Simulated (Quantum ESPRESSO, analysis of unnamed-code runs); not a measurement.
Entries from a set of simulations; values are calculated unless marked as measured.

**P_F in BaF2 (Fm-3m): configuration coordinates (−1/−2) (Quantum ESPRESSO)**

The cell holds 54 atoms: 18 Ba, 35 F and 1 P. Cell: a = 8.868 Å, b = 13.302 Å, c = 13.302 Å, α = 60.0°, β = 60.0°, γ = 60.0°. It derives from BaF2. Nearest the centre at fractional (0.625, 0.417, 0.417): P41 at 0.01 Å, Ba40 at 2.81 Å, Ba49 at 2.82 Å, Ba13 at 2.82 Å, Ba43 at 2.82 Å, F30 at 3.41 Å, F15 at 3.41 Å, F12 at 3.42 Å. The cell carries charge −2.

| Item | Value |
| --- | --- |
| method | Quantum ESPRESSO plane-wave DFT, PBE, GBRV 1.5 PBE potentials; relaxation of all atoms of a defect supercell at fixed charge in a uniform background (and 2 further levels or steps) |
| program | Quantum ESPRESSO 7.5 and analysis of the unnamed code runs 0.2.0 |
| settings of one run | cutoff 612.256 eV, 224 bands, valence Ba: 10.0, P: 5.0, F: 7.0 e, potential kinds Ba: us, P: us, F: us |
| cost | 10 runs, 1.7 h in all on 4 MPI ranks of Arm Neoverse V1, shared host (the runs of this entry) |
| notes | The cell carries charge −2 in a uniform background. The program’s warnings: negative rho. These are differences at fixed charge from uncorrected cell energies; ions beyond the cell can’t answer, so in an ionic host they are too small. No level is placed here, since that needs the host’s edges and a correction. Limits: one start from small random displacements, which can miss a deeper distorted minimum; one cell of 54 atoms at the zone centre, images 8.9 Å apart; that one point can miss the host’s band edges, so a level near an edge may be bound by the sampling alone; PBE makes the gap too small and tends to spread out bound carriers; no spin–orbit coupling, which matters for the heavy atoms here. |
| ΔQ | 2.22 amu½ Å |
| relaxation energy of charge minus 1 | 0.41 eV |
| relaxation energy of charge minus 2 | 0.41 eV |
| Huang–Rhys factor of charge minus 2 | 15.5 |

The change of charge moves the atoms by ΔQ = 2.22 amu½ Å, and the cell's lattice takes up 0.41 eV (charge −1) and 0.41 eV (charge −2). From the minimum of charge −2 to that of charge −1 the largest moves are 0.11 to 0.12 Å, by 4 F atoms, 3.4 Å from the defect's centre.

[Hosts, paths, dates, database ids (printed as entryN), source tags and the programs' standing remarks are cut or masked in the printed files.]
